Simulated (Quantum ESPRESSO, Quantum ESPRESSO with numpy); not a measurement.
# ZrO2 (Cubic zirconia): polar coupling, polarons and model mobilities

Aim: how strongly do carriers in ZrO2 (Cubic zirconia) couple to the lattice, and what mobility can be expected?

Main program and level: Quantum ESPRESSO 7.5; DFT PBE, scalar-relativistic, plane waves, PseudoDojo norm-conserving pseudopotentials.

Most raw output is cut from this account.

The database entry behind the starting cell differs from later determinations by our own check (about 0.5 % short), so it need not match the best structure at ambient conditions.

### Step 1. The structure

The structure is cubic, space group Fm-3m (No. 225). The conventional cell has a = 5.070 Å, b = 5.070 Å, c = 5.070 Å, α = 90.00°, β = 90.00°, γ = 90.00°. Nearest to Zr lie 8 O at 2.20 Å. Nearest to O lie 4 Zr at 2.20 Å. Farther neighbours and most contacts between anions are not listed.

### Step 2. Ground state

The self-consistent density of the unstrained cell, on which its band runs build.

scf.in reads:

```
&CONTROL
  calculation = 'scf'
  prefix      = 'x'
  outdir      = './tmp'
  pseudo_dir  = './pseudo'
  tprnfor     = .true.
  tstress     = .true.
/
&SYSTEM
  ibrav       = 0
  nat         = 3
  ntyp        = 2
  ecutwfc     = 84.0
  occupations = 'fixed'
  nbnd        = 14
/
&ELECTRONS
  conv_thr         = 1.0d-12
  mixing_beta      = 0.7
  electron_maxstep = 100
/
ATOMIC_SPECIES
 Zr     91.2240  Zr.upf
 O      15.9990  O.upf
CELL_PARAMETERS angstrom
     0.000000000    2.535000000    2.535000000
     2.535000000    0.000000000    2.535000000
     2.535000000    2.535000000    0.000000000
ATOMIC_POSITIONS crystal
 Zr     0.000000000   0.000000000   0.000000000
 O      0.250000000   0.250000000   0.250000000
 O      0.750000000   0.750000000   0.750000000
K_POINTS automatic
 8 8 8 0 0 0
```

Launch:

```bash
$ OMP_NUM_THREADS=1 mpirun -n 8 pw.x -nk 8 -in scf.in > scf.out
```

Run time: 4.2 s. Hardware: 8 MPI ranks of Intel Xeon 6975P-C (Granite Rapids), shared host; peak memory 0.08 GiB; 30 s of CPU time.

This step gave:

* free energy: -2283.2059 eV
* energy per atom: -761.0686 eV
* volume per atom: 10.86 Å³
* pressure: 6.291 GPa
* gap on the ground-state mesh: 3.399 eV

At this level the gap is 3.40 eV on the k-mesh of the self-consistent run, which can miss the band edges.

### Step 3. Effective masses

Central differences along 13 directions give the curvature at each extremum. Two step lengths are used, which the caption names.

bands.in reads:

```
&CONTROL
  verbosity = 'high'
  calculation = 'bands'
  prefix      = 'x'
  outdir      = './tmp'
  pseudo_dir  = './pseudo'
/
&SYSTEM
  nbnd = 21
  ibrav       = 0
  nat         = 3
  ntyp        = 2
  ecutwfc     = 84.0
  occupations = 'fixed'
/
&ELECTRONS
  diago_full_acc = .true.
  diago_thr_init = 1.0d-9
  conv_thr         = 1.0d-12
  mixing_beta      = 0.7
  electron_maxstep = 100
/
ATOMIC_SPECIES
 Zr     91.2240  Zr.upf
 O      15.9990  O.upf
CELL_PARAMETERS angstrom
     0.000000000    2.535000000    2.535000000
     2.535000000    0.000000000    2.535000000
     2.535000000    2.535000000    0.000000000
ATOMIC_POSITIONS crystal
 Zr     0.000000000   0.000000000   0.000000000
 O      0.250000000   0.250000000   0.250000000
 O      0.750000000   0.750000000   0.750000000
K_POINTS crystal
 265
   0.000000000  0.000000000  0.000000000 1
   0.000000000  0.003227662  0.003227662 1
   0.003227662  0.000000000  0.003227662 1
   0.003227662  0.003227662  0.000000000 1
   0.002282302  0.002282302  0.004564604 1
  -0.002282302  0.002282302  0.000000000 1
   0.002282302  0.004564604  0.002282302 1
  -0.002282302  0.000000000  0.002282302 1
      [... 257 more points cut here ...]
```

Launch:

```bash
$ OMP_NUM_THREADS=1 mpirun -n 8 pw.x -nk 8 -in bands.in > bands.out
```

Wall time 9.4 s (8 MPI ranks); peak memory 0.08 GiB.

This step gave:

| Item | Value |
| --- | --- |
| gap | 3.399 eV |
| least direct gap at the extrema | 3.845 eV |

Principal masses from central differences at 0.008 and 0.03 1/Å; none where several bands meet, where no mass tensor could be fitted or where the gap at the point is too small for a parabola; 0.04 and 0.08 1/Å away from Γ, extrapolated to zero step, since the plane-wave count jumps with k. Band extrema:

```csv
band,point,k1,k2,k3,valleys in the zone,degeneracy,E - E_VBM (eV),direct gap there (eV),m1 (m_e),m2 (m_e),m3 (m_e),DOS mass of one valley (m_e),conductivity mass (m_e),non-parabolicity (1/eV)
conduction,Γ,0,0,0,1,2,3.399,3.934,-,-,-,-,-,-
conduction,X,0,0.5,0.5,3,1,3.845,3.845,1.13,1.13,1.64,1.28,1.26,-
conduction,Γ-K 0.65,0,0.245,-0.245,12,1,3.856,4.447,1.03,2.27,2.4,1.77,1.64,-
valence,X,0,0.5,0.5,3,1,0,3.845,0.278,3.14,3.14,1.4,0.709,-
valence,Γ-K 0.40,0,0.1504,-0.1504,12,1,-0.4633,4.311,0.374,4.2,4.66,1.94,0.96,-
```

The refined gap is 3.399 eV, within a few meV of the value on the ground-state mesh.

### Step 4. Deformation potentials

Levels of different cells share no zero. Differences between bands need none; single edges are taken against the potential at the nuclei and a deep semicore band.

This step: DFT PBE, scalar-relativistic, plane waves, PseudoDojo norm-conserving pseudopotentials (Quantum ESPRESSO with numpy post-processing).

Numbers from this step:

- bulk modulus: 263.5 GPa
- conduction volume potential: 2.238 eV, from the deepest semicore band
- valence volume potential: 5.009 eV, from the deepest semicore band
- C11: 558.3 GPa
- C12: 115.3 GPa
- C44: 67.7 GPa
- Ξu of the X valleys: -1.633 eV, Herring-Vogt Xi_u of that conduction valley
- effective acoustic potentials: 2.24 eV, electrons, as the scattering model takes them: the volume part, with a shear part where a uniaxial potential or b and d were obtained; below cubic symmetry the r.m.s. over the strain directions that were run, each counted once
- volume deformation potential of the gap: -2.771 eV, dE_gap/dlnV
- pressure coefficient of the gap: 10.5 meV/GPa

Central differences at +-0.01; hydro per unit volume strain; trig: xy = yz = xz; mean over a degenerate set; potential at the nuclei: smooth potential under a Gaussian of 0.2 Å, mean over atoms; neither reference gives absolute potentials. Deformation, by row:

```csv
strain,band,point,kx (Å⁻¹),ky (Å⁻¹),kz (Å⁻¹),"dE/d(strain), from the electrostatic potential at the nuclei (eV)",the same from the deepest semicore band (eV),lowest branch less the mean (eV),highest branch less the mean (eV)
hydro,conduction,Γ,0,0,0,-0.498,2.238,0,0
hydro,conduction,X,-1.239,0,0,-1.341,1.395,-,-
hydro,conduction,Γ-K 0.65,0,0.607,-0.607,-1.167,1.57,-,-
hydro,valence,X,-1.239,0,0,2.273,5.009,-,-
zz,conduction,Γ,0,0,0,-0.498,2.241,-4.656,4.656
zz,conduction,X,-1.239,0,0,-0.795,1.945,-,-
zz,conduction,X,0,0,-1.239,-2.428,0.311,-,-
zz,conduction,Γ-K 0.65,0,0.607,-0.607,-3.756,-1.016,-,-
zz,conduction,Γ-K 0.65,0.607,-0.607,0,3.999,6.738,-,-
zz,valence,X,-1.239,0,0,5.899,8.638,-,-
zz,valence,X,0,0,-1.239,-4.988,-2.249,-,-
trig,conduction,Γ,0,0,0,0.001,0.003,0,0
trig,conduction,X,-1.239,0,0,-0.053,-0.051,-,-
trig,conduction,Γ-K 0.65,0,0.607,-0.607,7.747,7.749,-,-
trig,conduction,Γ-K 0.65,-0.607,0,-0.607,-7.755,-7.753,-,-
trig,valence,X,-1.239,0,0,-0.026,-0.024,-,-
```

One per cent more volume, by uniform scaling, moves the gap of 3.40 eV by -28 meV.

### Step 5. Linear response at Γ

Polar scattering is set by the two dielectric constants and the longitudinal optical modes, which linear response at the zone centre gives.

This step: DFT PBE, scalar-relativistic, plane waves, PseudoDojo norm-conserving pseudopotentials (Quantum ESPRESSO 7.5).

ph.in reads:

```
phonons
&INPUTPH
  prefix = 'x'
  outdir = './tmp'
  fildyn = 'g.dyn'
  tr2_ph = 1.0d-16
  epsil  = .true.
/
0.000000000 0.000000000 0.000000000
```

scf.in is that of step 2.

Launch:

```bash
$ OMP_NUM_THREADS=1 mpirun -n 8 ph.x -nk 8 -in ph.in > ph.out
```

Run time: 46 s. Hardware: 8 MPI ranks; peak memory 0.43 GiB; 6.1 min of CPU time.

ε∞:

```
5.74 0.00 0.00
0.00 5.74 0.00
0.00 0.00 5.74
```

Born charge (rows field, columns displacement), before the sum rule (e), principal values of the symmetric part by kind of site:

```csv
atom,atoms with these values,low,middle,high,mean
Zr1,1,5.75,5.75,5.75,5.75
O2,2,-2.88,-2.88,-2.88,-2.88
```

In full for Zr1:

```
5.75 0.00 0.00
0.00 5.75 0.00
0.00 0.00 5.75
```

Normalised displacements of the dynamical-matrix file; no sum rule. Modes at Γ, with each element's share of the kinetic energy:

```csv
mode,frequency (cm⁻¹),symmetry,Zr %,O %
1,5.7,T_1u G_15 G_4- I,74,26
2,5.7,T_1u G_15 G_4- I,74,26
3,5.7,T_1u G_15 G_4- I,74,26
4,248.1,T_1u G_15 G_4- I,26,74
5,248.1,T_1u G_15 G_4- I,26,74
6,248.1,T_1u G_15 G_4- I,26,74
7,571.8,T_2g G_25' G_5+ R,0,100
8,571.8,T_2g G_25' G_5+ R,0,100
9,571.8,T_2g G_25' G_5+ R,0,100
```

Displacements in mode 4 (248.1 cm⁻¹), the largest set to 1:
```
Zr1 -0.17  0.07 -0.35
O2   0.48 -0.21  1.00
O3   0.48 -0.21  1.00
```

Displacements in mode 8 (571.8 cm⁻¹), the largest set to 1:
```
Zr1  0.00  0.00  0.00
O2   0.00  0.00 -1.00
O3   0.00  0.00  1.00
```

The ε∞ is isotropic, 5.74. Mean Born charge (rows field, columns displacement), before the sum rule: Zr1 5.75, O2 -2.88 e.

### Step 6. Modes, infrared intensities and the static constant

The dynamical matrix is diagonalised with the sum rule, and the modes' dipoles give the ionic part of the static constant.

dynmat.in reads:

```
&INPUT
  fildyn = 'g.dyn'
  asr    = 'simple'
  fileig = 'dynmat.eig'
  lperm  = .true.
/
```

Launch:

```bash
$ dynmat.x -in dynmat.in > dynmat.out
```

Elapsed: 0.64 s, on 1 thread; peak memory 0.43 GiB.

Unit eigenvectors of the mass-weighted matrix after the sum rule; no LO-TO term. The modes at Γ (shares of kinetic energy by element, %):

```csv
mode,frequency (cm⁻¹),symmetry,Zr %,O %
1,0.0,T_1u G_15 G_4- I,74,26
2,0.0,T_1u G_15 G_4- I,74,26
3,0.0,T_1u G_15 G_4- I,74,26
4,248.0,T_1u G_15 G_4- I,26,74
5,248.0,T_1u G_15 G_4- I,26,74
6,248.0,T_1u G_15 G_4- I,26,74
7,571.7,T_2g G_25' G_5+ R,0,100
8,571.7,T_2g G_25' G_5+ R,0,100
9,571.7,T_2g G_25' G_5+ R,0,100
```

Each mode apart, no LO-TO term. Lines of the infrared spectrum (strongest = 100):

```csv
position (cm⁻¹),lines merged,label,"IR intensity, relative"
248,3,T_1u G_15 G_4- I,100
572,3,T_2g G_25' G_5+ R,0.0
```

ε₀ (ions relaxed, fixed cell):

```
40.05  0.00  0.00
 0.00 40.05  0.00
 0.00  0.00 40.05
```

The highest mode in this list at Γ, 571.7 cm⁻¹, is mostly motion of O (100 % of the kinetic energy). The infrared spectrum is led by the line at 248 cm⁻¹ (T_1u G_15 G_4- I).

### Step 7. Zone-centre modes with the field of longitudinal waves

dynmat.in reads:

```
&INPUT
  fildyn = 'g.dyn'
  asr    = 'simple'
  fileig = 'dynmat.eig'
  q(1)   = 1.0
  q(2)   = 0.0
  q(3)   = 0.0
/
```

Launch:

```bash
$ dynmat.x -in dynmat.in > dynmat.out
```

Elapsed: 0.63 s, on 1 thread; peak memory 0.43 GiB.

### Step 8. Polaron and mobility models

The masses and dielectric data now enter closed formulas: Feynman's polaron for polar coupling, and, with the potentials and the stiffness, relaxation times for acoustic, polar and impurity scattering.

This step: DFT PBE, scalar-relativistic, plane waves, PseudoDojo norm-conserving pseudopotentials (Quantum ESPRESSO with numpy post-processing).

Numbers from this step:

```
electron hydrogenic level          : 7.79 meV, effective-mass donor or acceptor, conductivity mass and static constant
electron bohr radius               : 23.1 Å
hole hydrogenic level              : 6.01 meV, effective-mass donor or acceptor, conductivity mass and static constant
hole bohr radius                   : 29.9 Å
Fröhlich estimate of the gap shift : -342 meV, zero-point, weak-coupling estimate
Wannier exciton binding            : 165, 3.39 meV, with eps_inf and with eps_static
```

Parabolic valleys; elastic rates added, polar scattering with in-scattering (Rode's ladder). Electrons at 300 K, model:

```csv
n = N_ionised (cm^-3),mobility (cm²/Vs),|S| (uV/K),conductivity (S/cm),power factor (uW/cm K²)
1.00e15,92.4,1103,0.0148,0.018
1.00e16,92.3,905,0.148,0.121
1.00e17,91.7,707,1.47,0.734
1.00e18,87.9,510,14.1,3.67
1.00e19,74.2,317,119,11.9
1.00e20,45.5,128,729,12
```

Parabolic valleys; elastic rates added, polar scattering with in-scattering (Rode's ladder). Holes at 300 K, model:

```csv
n = N_ionised (cm^-3),mobility (cm²/Vs),|S| (uV/K),conductivity (S/cm),power factor (uW/cm K²)
1.00e15,90.2,1182,0.0145,0.0202
1.00e16,90.2,983,0.144,0.14
1.00e17,89.7,785,1.44,0.886
1.00e18,87.1,588,14,4.83
1.00e19,77,394,123,19.2
1.00e20,56.7,201,908,36.7
```

Isotropic Froehlich model, one effective LO mode; binding, v, w, mass and radius near 0 K, while the mobility takes v and w at 300 K. Polarons, by row:

```csv
carrier,Froehlich alpha,alpha hw (meV),Feynman binding energy (meV),v,w,model mass v²/w² (band masses),radius (Å),Hellwarth mobility at 300 K (cm²/Vs)
electron,1.92,156,161,3.19,2.68,1.41,12.4,23.1
hole,2.29,186,192,3.25,2.62,1.53,9.46,22.9
```

300 K, model. The mobility by carriers; values in cm²/Vs:

```csv
carriers (cm^-3),"electron, mobility","hole, mobility"
1.0e15,92.4,90.2
1.0e16,92.3,90.2
1.0e17,91.7,89.7
1.0e18,87.9,87.1
1.0e19,74.2,77
1.0e20,45.5,56.7
```

Models at n = N_ionised = 1e16 cm^-3; no intervalley or optical deformation scattering. The electron mobility by temperature; values in cm²/Vs:

```csv
temperature (K),Hellwarth polaron,acoustic,polar optical,impurity,total
100,4940,30500,57300,74600,12400
150,307,16600,2540,1.2e5,2070
200,81.5,10800,515,1.8e5,484
300,23.1,5880,94.2,3.0e5,92.3
400,12.7,3820,37.6,4.4e5,37.1
500,9.02,2730,21.2,5.9e5,21
700,6.14,1650,11.1,9.2e5,11
```

Models at n = N_ionised = 1e16 cm^-3; no intervalley or optical deformation scattering. Table of hole mobility by temperature; values in cm²/Vs:

```csv
temperature (K),Hellwarth polaron,acoustic,polar optical,impurity,total
100,4920,4690,62400,1.1e5,3710
150,305,2550,2770,1.8e5,1230
200,80.9,1660,561,2.6e5,401
300,22.9,902,103,4.5e5,90.2
400,12.6,586,40.9,6.5e5,37.8
500,8.97,419,23.1,8.8e5,21.7
700,6.15,253,12,1.4e6,11.5
```

Formulas: α = (e²/4πε₀ħ)(1/ε∞ − 1/ε₀)√(m/2ħω) with the density-of-states mass of one valley; Feynman's variational v and w at temperature (Ōsaka), with Hellwarth's mobility on the conductivity mass; acoustic rate ∝ D² kT g(E)/C; Brooks–Herring impurities; elastic rates added at each energy, and the polar term solved with its in-scattering on Rode's ladder of energies E ± ħω; hydrogenic level 13.6 eV · m/ε₀² on the conductivity mass.

The models took:

| Item | Value |
| --- | --- |
| masses from | DFT PBE, scalar-relativistic, plane waves, PseudoDojo norm-conserving pseudopotentials  |
| coupling from | DFT PBE, scalar-relativistic, plane waves, PseudoDojo norm-conserving pseudopotentials  |
| ε∞ | 5.743  |
| ε static | 40.05  |
| LO energy | 81.2 meV, effective (Hellwarth-Biaggio B) |
| longitudinal modulus | 435.3 GPa |
| potential reference | deepest semicore band  |
| electron DOS mass | 0.989 m_e, one valley and band |
| electron conductivity mass | 0.918 m_e |
| electron valleys or bands | 2  |
| electron deformation potential | 2.24 eV (0.5 at least) |
| hole DOS mass | 1.4 m_e, one valley and band |
| hole conductivity mass | 0.709 m_e |
| hole valleys or bands | 3  |
| hole deformation potential | 5.01 eV (0.5 at least) |

### Step 9. Results

- electron polaron: α = 1.92, binding 161 meV, Hellwarth mobility (polar modes) 23.1 cm²/Vs at 300 K
- hole polaron: α = 2.29, binding 192 meV, Hellwarth mobility (polar modes) 22.9 cm²/Vs at 300 K
- electron mobility, model, 300 K, 1e17 cm⁻³: 91.7 cm²/Vs
- hole mobility, model, 300 K, 1e17 cm⁻³: 89.7 cm²/Vs
- electron hydrogenic level: 7.79 meV, effective-mass donor or acceptor, conductivity mass and static constant
- electron bohr radius: 23.1 Å
- hole hydrogenic level: 6.01 meV, effective-mass donor or acceptor, conductivity mass and static constant
- hole bohr radius: 29.9 Å
- Fröhlich estimate of the gap shift: -342 meV, zero-point, weak-coupling estimate
- Wannier exciton binding: 165, 3.39 meV, with eps_inf and with eps_static

In words: Both carriers couple with intermediate strength, and form large polarons of raised mass. The continuum model cannot tell whether a carrier traps itself on a few atoms, as holes do in many halides and oxides. Two models stand side by side: the polaron model dresses the carrier and counts polar modes alone, while the relaxation-time model keeps the bare mass and adds acoustic and impurity scattering, so their mobilities need not agree. Hellwarth's formula also reads low where kT is well under the phonon energy, by about 3kT/2ħω. For electrons at 300 K and 1e16 cm⁻³ the polar optical scattering limits the model's mobility. For holes at 300 K and 1e16 cm⁻³ the polar optical scattering limits the model's mobility. These are closed-form models on parabolic, isotropic bands, good for trends. They leave out intervalley, optical deformation and piezoelectric scattering, so where polar coupling is weak the mobilities can be several times too high, for holes up to ten times. Semilocal functionals usually give gaps that are too small, and light masses that are too light along with them. Spin–orbit coupling is left out, which can shift and split bands of the heavier elements.

[Launcher and loader lines and one remark on files are left out of these logs.]

[Logs are printed without paths, hosts, clocks, repeated set-up lines and the standing remarks that a program may print on its own settings, such as how far it seeks lower states.]

[Hosts, paths, dates, database ids (printed as entryN), source tags and the programs' standing remarks are cut or masked in the printed files.]
